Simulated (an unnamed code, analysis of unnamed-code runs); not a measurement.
## Ge3N4 (P6_3/m), nudged elastic band: Mg_i hop between voids (1.5 Å) (q = +2)

Wanted: path and barrier of a jump of Mg in Ge3N4 (P6_3/m) at charge +2. The case: Mg_i hop between voids (1.5 Å), in a cell of 56 host atoms with 1 Mg put in.

Main program and level: unnamed code; plane-wave PAW DFT, PBEsol; relaxation of all atoms of a defect supercell at fixed charge in a uniform background.

## Step 1: The starting structure

The cell holds 57 atoms: 24 Ge, 32 N and 1 Mg. Cell: a = 8.056 Å, b = 8.056 Å, c = 12.339 Å, α = 90.0°, β = 90.0°, γ = 120.0°. It derives from Ge3N4 (space group P6_3/m). Nearest the centre at fractional (0.000, 1.000, 0.625): Mg57 at 0.73 Å, N40 at 2.68 Å, N42 at 2.68 Å, N41 at 2.68 Å, N37 at 2.68 Å, N38 at 2.68 Å, N39 at 2.68 Å, Ge33 at 2.95 Å. The cell carries charge +2.

As a file:

```xyz
57
Lattice="8.0563 0.0000 0.0000 -4.0281 6.9770 0.0000 0.0000 0.0000 12.3387" Properties=species:S:1:pos:R:3 pbc="T T T"
Ge    5.7361    1.6549    2.3135
Ge    1.4349    5.7951    0.7712
Ge    0.2731    2.8368    0.7712
Ge    3.7550    4.1402    2.3135
Ge    2.5933    1.1819    2.3135
Ge   -1.7080    5.3221    0.7712
N     4.0281    2.3257    2.3135
N     0.0000    4.6513    0.7712
N     1.4703    6.7973    2.3135
N     2.9048    4.6719    0.7712
N     6.6217    2.1253    0.7712
N    -2.5936    4.8516    2.3135
N     2.5579    0.1797    0.7712
N     1.1233    2.3050    2.3135
Ge    5.7361    1.6549    5.3982
Ge    1.4349    5.7951    3.8559
Ge    0.2731    2.8368    3.8559
Ge    3.7550    4.1402    5.3982
Ge    2.5933    1.1819    5.3982
Ge   -1.7080    5.3221    3.8559
N     4.0281    2.3257    5.3982
N     0.0000    4.6513    3.8559
N     1.4703    6.7973    5.3982
N     2.9048    4.6719    3.8559
N     6.6217    2.1253    3.8559
N    -2.5936    4.8516    5.3982
N     2.5579    0.1797    3.8559
N     1.1233    2.3050    5.3982
Ge    5.7361    1.6549    8.4829
Ge    1.4349    5.7951    6.9405
Ge    0.2731    2.8368    6.9405
Ge    3.7550    4.1402    8.4829
Ge    2.5933    1.1819    8.4829
Ge   -1.7080    5.3221    6.9405
N     4.0281    2.3257    8.4829
N     0.0000    4.6513    6.9405
N     1.4703    6.7973    8.4829
N     2.9048    4.6719    6.9405
N     6.6217    2.1253    6.9405
N    -2.5936    4.8516    8.4829
N     2.5579    0.1797    6.9405
N     1.1233    2.3050    8.4829
Ge    5.7361    1.6549   11.5676
Ge    1.4349    5.7951   10.0252
Ge    0.2731    2.8368   10.0252
Ge    3.7550    4.1402   11.5676
Ge    2.5933    1.1819   11.5676
Ge   -1.7080    5.3221   10.0252
N     4.0281    2.3257   11.5676
N     0.0000    4.6513   10.0252
N     1.4703    6.7973   11.5676
N     2.9048    4.6719   10.0252
N     6.6217    2.1253   10.0252
N    -2.5936    4.8516   11.5676
N     2.5579    0.1797   10.0252
N     1.1233    2.3050   11.5676
Mg    7.7402    0.4639    8.1771
```

The cell's shortest repeat is 8.1 Å.

## Step 2: Relaxation of the start point, charge +2

The ends come first: from an unrelaxed start the top is counted from too high an energy, and the barrier comes out too low. Small random displacements break the symmetry of the ideal sites, so that the defect can distort if it gains by it. The charge of +2 is set by the electron count, and a uniform background keeps the cell neutral.

qp2.start/input.yaml reads:

```yaml
crystal:
  lattice:
    - [8.05628999, -3.0e-08, 0.0]
    - [-4.02814497, 6.97695181, 0.0]
    - [0.0, 0.0, 12.33873077]
  atoms:
    - { symbol: Ge, position: [0.83060314, 0.23719522, 0.1875] }
    - { symbol: Ge, position: [0.59340793, 0.83060314, 0.0625] }
    - { symbol: Ge, position: [0.23719522, 0.40659207, 0.0625] }
    - { symbol: Ge, position: [0.76280478, 0.59340793, 0.1875] }
    - { symbol: Ge, position: [0.40659207, 0.16939686, 0.1875] }
    - { symbol: Ge, position: [0.16939686, 0.76280478, 0.0625] }
    - { symbol: "N", position: [0.66666667, 0.33333333, 0.1875] }
    - { symbol: "N", position: [0.33333333, 0.66666667, 0.0625] }
    - { symbol: "N", position: [0.66962347, 0.97424692, 0.1875] }
    - { symbol: "N", position: [0.69537655, 0.66962347, 0.0625] }
    - { symbol: "N", position: [0.97424692, 0.30462345, 0.0625] }
    - { symbol: "N", position: [0.02575308, 0.69537655, 0.1875] }
    - { symbol: "N", position: [0.33037653, 0.02575308, 0.0625] }
    - { symbol: "N", position: [0.30462345, 0.33037653, 0.1875] }
    - { symbol: Ge, position: [0.83060314, 0.23719522, 0.4375] }
    - { symbol: Ge, position: [0.59340793, 0.83060314, 0.3125] }
    - { symbol: Ge, position: [0.23719522, 0.40659207, 0.3125] }
    - { symbol: Ge, position: [0.76280478, 0.59340793, 0.4375] }
    - { symbol: Ge, position: [0.40659207, 0.16939686, 0.4375] }
    - { symbol: Ge, position: [0.16939686, 0.76280478, 0.3125] }
    - { symbol: "N", position: [0.66666667, 0.33333333, 0.4375] }
    - { symbol: "N", position: [0.33333333, 0.66666667, 0.3125] }
    - { symbol: "N", position: [0.66962347, 0.97424692, 0.4375] }
    - { symbol: "N", position: [0.69537655, 0.66962347, 0.3125] }
    - { symbol: "N", position: [0.97424692, 0.30462345, 0.3125] }
    - { symbol: "N", position: [0.02575308, 0.69537655, 0.4375] }
    - { symbol: "N", position: [0.33037653, 0.02575308, 0.3125] }
    - { symbol: "N", position: [0.30462345, 0.33037653, 0.4375] }
    - { symbol: Ge, position: [0.83060314, 0.23719522, 0.6875] }
    - { symbol: Ge, position: [0.59340793, 0.83060314, 0.5625] }
    - { symbol: Ge, position: [0.23719522, 0.40659207, 0.5625] }
    - { symbol: Ge, position: [0.76280478, 0.59340793, 0.6875] }
    - { symbol: Ge, position: [0.40659207, 0.16939686, 0.6875] }
    - { symbol: Ge, position: [0.16939686, 0.76280478, 0.5625] }
    - { symbol: "N", position: [0.66666667, 0.33333333, 0.6875] }
    - { symbol: "N", position: [0.33333333, 0.66666667, 0.5625] }
    - { symbol: "N", position: [0.66962347, 0.97424692, 0.6875] }
    - { symbol: "N", position: [0.69537655, 0.66962347, 0.5625] }
    - { symbol: "N", position: [0.97424692, 0.30462345, 0.5625] }
    - { symbol: "N", position: [0.02575308, 0.69537655, 0.6875] }
    - { symbol: "N", position: [0.33037653, 0.02575308, 0.5625] }
    - { symbol: "N", position: [0.30462345, 0.33037653, 0.6875] }
    - { symbol: Ge, position: [0.83060314, 0.23719522, 0.9375] }
    - { symbol: Ge, position: [0.59340793, 0.83060314, 0.8125] }
    - { symbol: Ge, position: [0.23719522, 0.40659207, 0.8125] }
    - { symbol: Ge, position: [0.76280478, 0.59340793, 0.9375] }
    - { symbol: Ge, position: [0.40659207, 0.16939686, 0.9375] }
    - { symbol: Ge, position: [0.16939686, 0.76280478, 0.8125] }
    - { symbol: "N", position: [0.66666667, 0.33333333, 0.9375] }
    - { symbol: "N", position: [0.33333333, 0.66666667, 0.8125] }
    - { symbol: "N", position: [0.66962347, 0.97424692, 0.9375] }
    - { symbol: "N", position: [0.69537655, 0.66962347, 0.8125] }
    - { symbol: "N", position: [0.97424692, 0.30462345, 0.8125] }
    - { symbol: "N", position: [0.02575308, 0.69537655, 0.9375] }
    - { symbol: "N", position: [0.33037653, 0.02575308, 0.8125] }
    - { symbol: "N", position: [0.30462345, 0.33037653, 0.9375] }
    - { symbol: Mg, position: [0.994014, 0.066496, 0.662718] }
total_charge: 2
basis:
  ecutwfc: 420
  xc_grid: 2
hamiltonian:
  xc: pbesol
kpoints:
  mp_grid: { grid: [1, 1, 1], shift: [0.25, 0.25, 0.25] }
scf:
  occupations: { method: fixed }
  max_iter: 150
output:
  forces: true
relax:
  f_tol: 0.02
  max_steps: 70
  random_displacement: { amplitude: 0.03, seed: 7600 }
```

Run with:

```console
dft run input.yaml --threads 4 --pin off --max-ram 14131MiB --backend cpu --events-out ev --progress --plain --runs-dir out
```

Numbers of over 12 decimals in the logs are rounded to 6 here.

The program printed:

```text
[... repeated set-up lines and file paths are left out, and long positions are rounded to six places ...]
The last accepted step is kept in <dir> (removed where the run ends without a failure and the disk answers)
Engine: dft, aarch64-unknown-linux-gnu
Pseudopotentials: kind: paw
Pseudopotential: Ge, paw, valence charge 14, recommended cutoff 420 eV (normal), Ge.paw
Pseudopotential: N, paw, valence charge 5, recommended cutoff 420 eV (normal), N.paw
Pseudopotential: Mg, paw, valence charge 10, recommended cutoff 420 eV (normal), Mg.paw
Functional definition: PBEsol
  exchange = pbesol_x
  correlation = pbesol_c
Crystal: 57 atoms, lattice volume = 693.540 Å³
Basis set: ecut = 420 eV, 13655 PW (Γ), exchange–correlation on 108×108×180 points (8 copies of the dense FFT grid, shifted against one another)
Bands: 309, of which v1, the nominal top of the filled ones, is band 252 counted from 1 (251 counted from 0)
Symmetry: 1 space group operations
k-points: 1
Non-local potential: Ge, projectors of the file, l = 0: 2, l = 1: 2, l = 2: 3, l = 3: 1
Non-local potential: N, projectors of the file, l = 0: 2, l = 1: 2, l = 2: 1
Non-local potential: Mg, projectors of the file, l = 0: 3, l = 1: 2, l = 2: 1
PAW form: soft (Blöchl's): semilocal exchange-correlation on the pseudo side does not see the compensation charge
PAW frozen core: Ge, regenerated for the run's functional, and the local potential with it (the file was generated under x = pbe(κ = 0.804, μ = 0.219515), c = pbe(β = 0.066725))
PAW frozen core: N, regenerated for the run's functional, and the local potential with it (the file was generated under x = pbe(κ = 0.804, μ = 0.219515), c = pbe(β = 0.066725))
PAW frozen core: Mg, regenerated for the run's functional, and the local potential with it (the file was generated under x = pbe(κ = 0.804, μ = 0.219515), c = pbe(β = 0.066725))
PAW one-centre angular grid: Ge, 590 points (default); XC on 64 Gauss nodes
PAW one-centre angular grid: N, 110 points (default); XC on 64 Gauss nodes
PAW one-centre angular grid: Mg, 110 points (default); XC on 64 Gauss nodes
Initial density: superposition of atomic densities (neutral atoms scaled as one to the charged cell's electrons: chi_scale 0, normalization atom), corrected by the library's trained network
Initial wavefunctions: pseudopotential atomic-orbital guess
Functional: x = pbesol(κ = 0.804, μ = 0.123457), c = pbesol(β = 0.046)
SCF iter   1: F=—  HF=-116135.525040 eV  |F-HF|=—  |Δ(HF+E_count)|=         —  Δρ=1.65e-2  dr2=1.96e0  ethr=1.77e-3  ⟨swp⟩=5.0  Hψ=938  notcnv=0  defer=54
preconditioner: auto → Resta (q_TF=auto, 2.587 Å⁻¹)  ε∞=3.1  [insulator: Δε(μ)=2.547 eV  Ē_g=21.523 eV  n_scr=196 (ndim 8)  ℏωp=31.4 eV  f_vac=0.059  ε∞_Penn≈3.1]
SCF iter   2: F=—  HF=-116134.875738 eV  |F-HF|=—  |Δ(HF+E_count)|=   6.49e-1  Δρ=5.45e-3  dr2=2.53e-1  ethr=3.90e-4  ⟨swp⟩=3.0  Hψ=586  notcnv=0  defer=55
SCF iter   3: F=—  HF=-116134.765855 eV  |F-HF|=—  |Δ(HF+E_count)|=   1.10e-1  Δρ=2.71e-3  dr2=6.21e-2  ethr=5.03e-5  ⟨swp⟩=3.0  Hψ=510  notcnv=0  defer=55
SCF iter   4: F=—  HF=-116134.745762 eV  |F-HF|=—  |Δ(HF+E_count)|=   2.01e-2  Δρ=5.75e-4  dr2=3.30e-3  ethr=1.23e-5  ⟨swp⟩=3.0  Hψ=513  notcnv=0  defer=55
SCF iter   5: F=—  HF=-116134.746653 eV  |F-HF|=—  |Δ(HF+E_count)|=   8.91e-4  Δρ=3.16e-4  dr2=9.32e-4  ethr=6.55e-7  ⟨swp⟩=2.0  Hψ=562  notcnv=0  defer=55
SCF iter   6: F=—  HF=-116134.746754 eV  |F-HF|=—  |Δ(HF+E_count)|=   1.01e-4  Δρ=1.47e-4  dr2=1.99e-4  ethr=1.85e-7  ⟨swp⟩=2.0  Hψ=386  notcnv=0  defer=55
SCF iter   7: F=—  HF=-116134.746799 eV  |F-HF|=—  |Δ(HF+E_count)|=   4.57e-5  Δρ=4.30e-5  dr2=1.76e-5  ethr=3.95e-8  ⟨swp⟩=2.0  Hψ=509  notcnv=0  defer=55
SCF iter   8: F=-116134.746829 eV  HF=-116134.746822 eV  |F-HF|=6.11e-6  |Δ(HF+E_count)|=   2.32e-5  Δρ=1.80e-5  dr2=3.48e-6  ethr=1.98e-9  ⟨swp⟩=4.0  Hψ=1065  notcnv=0
SCF 1 converged in 8 iterations: F = -116134.746829 eV  dr2 = 3.48e-6
  greatest PAW one-centre occupation: 1.000 electrons in one spin orbital (limit 2), on the Mg atom at site 56 (counted from 0), in its partial waves of l = 0
relax step   1: F+E_penalty+E_count = -116134.74682853 eV  Δ(F+E_penalty+E_count) = +0.000e0 eV  max|allowed force component| = 4.419e0 eV/Å  Δτ_max = 0.0000 Å  (8 SCF iters, dr2 threshold 1.00e-5 eV, accepted)
[... the SCF cycles and remarks between the steps are left out from here to the last step ...]
relax step   2: F+E_penalty+E_count = -116136.72994018 eV  Δ(F+E_penalty+E_count) = -1.983e0 eV  max|allowed force component| = 1.758e0 eV/Å  Δτ_max = 0.1899 Å  (6 SCF iters, dr2 threshold 1.00e-4 eV, accepted)
relax step   3: F+E_penalty+E_count = -116137.20633696 eV  Δ(F+E_penalty+E_count) = -4.764e-1 eV  max|allowed force component| = 3.730e-1 eV/Å  Δτ_max = 0.1743 Å  (6 SCF iters, dr2 threshold 1.00e-4 eV, accepted)
relax step   4: F+E_penalty+E_count = -116137.33372858 eV  Δ(F+E_penalty+E_count) = -1.274e-1 eV  max|allowed force component| = 3.274e-1 eV/Å  Δτ_max = 0.2000 Å  (7 SCF iters, dr2 threshold 8.70e-6 eV, accepted)
relax step   5: F+E_penalty+E_count = -116137.40178539 eV  Δ(F+E_penalty+E_count) = -6.806e-2 eV  max|allowed force component| = 8.846e-2 eV/Å  Δτ_max = 0.1902 Å  (7 SCF iters, dr2 threshold 6.70e-6 eV, accepted)
relax step   6: F+E_penalty+E_count = -116137.41491554 eV  Δ(F+E_penalty+E_count) = -1.313e-2 eV  max|allowed force component| = 1.347e-1 eV/Å  Δτ_max = 0.0894 Å  (8 SCF iters, dr2 threshold 5.71e-7 eV, accepted)
relax step   7: F+E_penalty+E_count = -116137.36452224 eV  Δ(F+E_penalty+E_count) = +5.039e-2 eV  max|allowed force component| = 3.936e-1 eV/Å  Δτ_max = 0.0494 Å  (7 SCF iters, dr2 threshold 1.33e-6 eV, rejected (line search))
relax step   8: F+E_penalty+E_count = -116137.41821403 eV  Δ(F+E_penalty+E_count) = -3.298e-3 eV  max|allowed force component| = 3.352e-2 eV/Å  Δτ_max = 0.0131 Å  (8 SCF iters, accepted)
relax step   9: F+E_penalty+E_count = -116137.41835795 eV  Δ(F+E_penalty+E_count) = -1.439e-4 eV  max|allowed force component| = 2.407e-2 eV/Å  Δτ_max = 0.0126 Å  (6 SCF iters, accepted)
relax step  10: F+E_penalty+E_count = -116137.41832421 eV  Δ(F+E_penalty+E_count) = +3.374e-5 eV  max|allowed force component| = 2.074e-2 eV/Å  Δτ_max = 0.0090 Å  (6 SCF iters, rejected (line search))
relax step  11: F+E_penalty+E_count = -116137.41833560 eV  Δ(F+E_penalty+E_count) = +2.235e-5 eV  max|allowed force component| = 2.663e-2 eV/Å  Δτ_max = 0.0045 Å  (6 SCF iters, rejected (line search))
SCF iter   1: F=—  HF=-116137.418435 eV  |F-HF|=—  |Δ(HF+E_count)|=         —  Δρ=2.36e-4  dr2=2.12e-4  ethr=4.45e-7  ⟨swp⟩=2.0  Hψ=597  notcnv=0  defer=55
SCF iter   2: F=—  HF=-116137.418371 eV  |F-HF|=—  |Δ(HF+E_count)|=   6.37e-5  Δρ=1.17e-4  dr2=5.01e-5  ethr=4.21e-8  ⟨swp⟩=2.0  Hψ=354  notcnv=0  defer=48
SCF iter   3: F=—  HF=-116137.418476 eV  |F-HF|=—  |Δ(HF+E_count)|=   1.05e-4  Δρ=4.23e-5  dr2=1.12e-5  ethr=9.93e-9  ⟨swp⟩=2.0  Hψ=512  notcnv=0  defer=48
SCF iter   4: F=—  HF=-116137.418474 eV  |F-HF|=—  |Δ(HF+E_count)|=   2.13e-6  Δρ=8.48e-6  dr2=5.37e-7  ethr=2.23e-9  ⟨swp⟩=2.0  Hψ=389  notcnv=0  defer=48
SCF iter   5: F=-116137.418474 eV  HF=-116137.418474 eV  |F-HF|=1.82e-8  |Δ(HF+E_count)|=   8.31e-8  Δρ=2.89e-6  dr2=6.39e-8  ethr=1.98e-11  ⟨swp⟩=4.0  Hψ=1066  notcnv=0
SCF 12 converged in 5 iterations: F = -116137.418474 eV  dr2 = 6.39e-8
relax step  12: F+E_penalty+E_count = -116137.41847365 eV  Δ(F+E_penalty+E_count) = -1.157e-4 eV  max|allowed force component| = 1.238e-2 eV/Å  Δτ_max = 0.0022 Å  (5 SCF iters, accepted)
SCF converged after 5 iterations
Free energy (F): -116137.418474 eV
Harris-Foulkes:  -116137.418474 eV  (|F-HF|=1.82e-8)
Internal energy: -116137.418474 eV  (E = F + TS)
E sigma→0 (E₀):  -116137.418474 eV
Fermi energy:    8.950267 eV
--- Per-component energies (eV) ---
  E_band       = -3453.592011
  E_kinetic    = 6937.862457
  E_local      = -66979.904115  (includes V_loc(G=0)·N_el)
  E_nonlocal   = 11767.642706
  E_hartree    = 28583.334920
  E_xc         = -3701.704428
  E_vxc        = -3988.123215  (∫ρ·V_xc dr)
  E_paw        = -51820.621328  (= ΣΔE_a)
  E_vpaw       = -8357.755798  (= ΣTr[D̂ρ^β])
  E_aug_tail   = 0.009258  (compensation charges beyond the density's cutoff)
  E_ewald      = -40947.026437
  E_core_change = 22.988494  (= ΣΔE_core)
  E_smearing   = -0.000000  (= −TS)
  E_closure    = 0.000000  (closes the sum)
  E_deformation_potential = 32.993419  (in the stress; not in F)
  Σ components = -116137.418474   (vs F -116137.418474, Δ=0.00e0)
--- Forces (eV/Å), atoms counted from 1 ---
  atom   1  Ge    -0.00009001    -0.00128649     0.00040736
  atom   2  Ge     0.00012864    -0.00001143     0.00037644
  [... 29 atoms left out ...]
  atom  32  Ge    -0.00150052     0.00073796    -0.00121240
  atom  33  Ge     0.00244660     0.00204739    -0.00033272
  atom  34  Ge    -0.00067660     0.00175526    -0.00022814
  [... 2 atoms left out ...]
  atom  37  N      0.00280802     0.00123049     0.00092925
  atom  38  N     -0.00090983    -0.00230231     0.00199224
  atom  39  N     -0.00145181    -0.00402075     0.00240403
  atom  40  N     -0.00206627     0.00462467     0.00108492
  atom  41  N     -0.00134359     0.00069343     0.00089789
  atom  42  N      0.00049788    -0.00312075     0.00086527
  [... 14 atoms left out ...]
  atom  57  Mg    -0.00174555    -0.00434393    -0.01238078
  max |Σ_I F_I| component: 1.31e-4 eV/Å
--- Relaxed structure (12 steps of the walk, 9 accepted, 0 SCFs on fresh bases) ---
  F+E_penalty+E_count = -116137.41847365 eV   max|allowed force component| = 1.238e-2 eV/Å
  atoms:
    - { symbol: Ge, position: [0.831062, 0.239769, 0.187844] }
    - { symbol: Ge, position: [0.592442, 0.831991, 0.063102] }
    [... 29 atoms left out ...]
    - { symbol: Ge, position: [0.758401, 0.593019, 0.690106] }
    - { symbol: Ge, position: [0.410393, 0.168952, 0.690135] }
    - { symbol: Ge, position: [0.167178, 0.758664, 0.560955] }
    [... 2 atoms left out ...]
    - { symbol: N, position: [0.697257, 0.976036, 0.687451] }
    - { symbol: N, position: [0.728167, 0.705027, 0.563493] }
    - { symbol: N, position: [0.974176, 0.275300, 0.563501] }
    - { symbol: N, position: [0.025526, 0.727965, 0.687462] }
    - { symbol: N, position: [0.302657, 0.027043, 0.563513] }
    - { symbol: N, position: [0.271403, 0.297929, 0.687470] }
    [... 14 atoms left out ...]
    - { symbol: Mg, position: [0.999899, 0.001653, 0.626153] }
```

Wall time 97 s (4 threads of Arm Neoverse V2, shared host); peak memory 1.3 GiB; 6.1 min of CPU time.

Step by step:

```tsv
step	energy less that of the first step (eV)	largest force component (eV/Å)
1	0.0000	4.4192
2	-1.9831	1.7580
3	-2.4595	0.3730
4	-2.5869	0.3274
5	-2.6550	0.0885
6	-2.6681	0.1347
7	-2.6177	0.3936
8	-2.6714	0.0335
9	-2.6715	0.0241
10	-2.6715	0.0207
11	-2.6715	0.0266
12	-2.6716	0.0124
```

Relaxation steps 7, 10, 11 were tried and not accepted.

The atoms that moved most (Å, from the sites as typed, ahead of the random displacement, the mean shift of all atoms taken out):

```tsv
atom	dx	dy	dz	length
Mg57	0.310	-0.455	-0.449	0.711
N38	0.123	0.244	0.014	0.274
N42	-0.135	-0.229	0.002	0.266
N40	-0.131	0.225	0.002	0.260
N39	0.119	-0.207	0.015	0.240
N41	-0.227	0.006	0.015	0.227
N37	0.217	0.010	0.002	0.217
N21	-0.004	0.018	0.093	0.094
```

Neighbours of Mg57 at the end:

```tsv
atom	distance (Å)
N42	2.415
N38	2.423
N40	2.436
N39	2.441
N37	2.461
N41	2.468
Ge32	2.973
Ge31	2.976
Ge29	2.984
Ge33	2.987
Ge34	2.989
Ge30	2.991
```

Read from the output:

| Quantity | Value |
| --- | --- |
| free energy | -116137.4185 eV |
| r.m.s. move of the farther half of the atoms | 0.03681 Å |
| largest move from the ideal geometry of this structure, a common shift of the far atoms taken out | 0.7247 Å |

The relaxation gained 2.672 eV and ended with a largest force component of 0.012 eV/Å.

(Part 1 of 2 ends here.)

[Logs are printed without paths, hosts, clocks, repeated set-up lines and the standing remarks that a program may print on its own settings, such as how far it seeks lower states.]

[Hosts, paths, dates, database ids (printed as entryN), source tags and the programs' standing remarks are cut or masked in the printed files.]
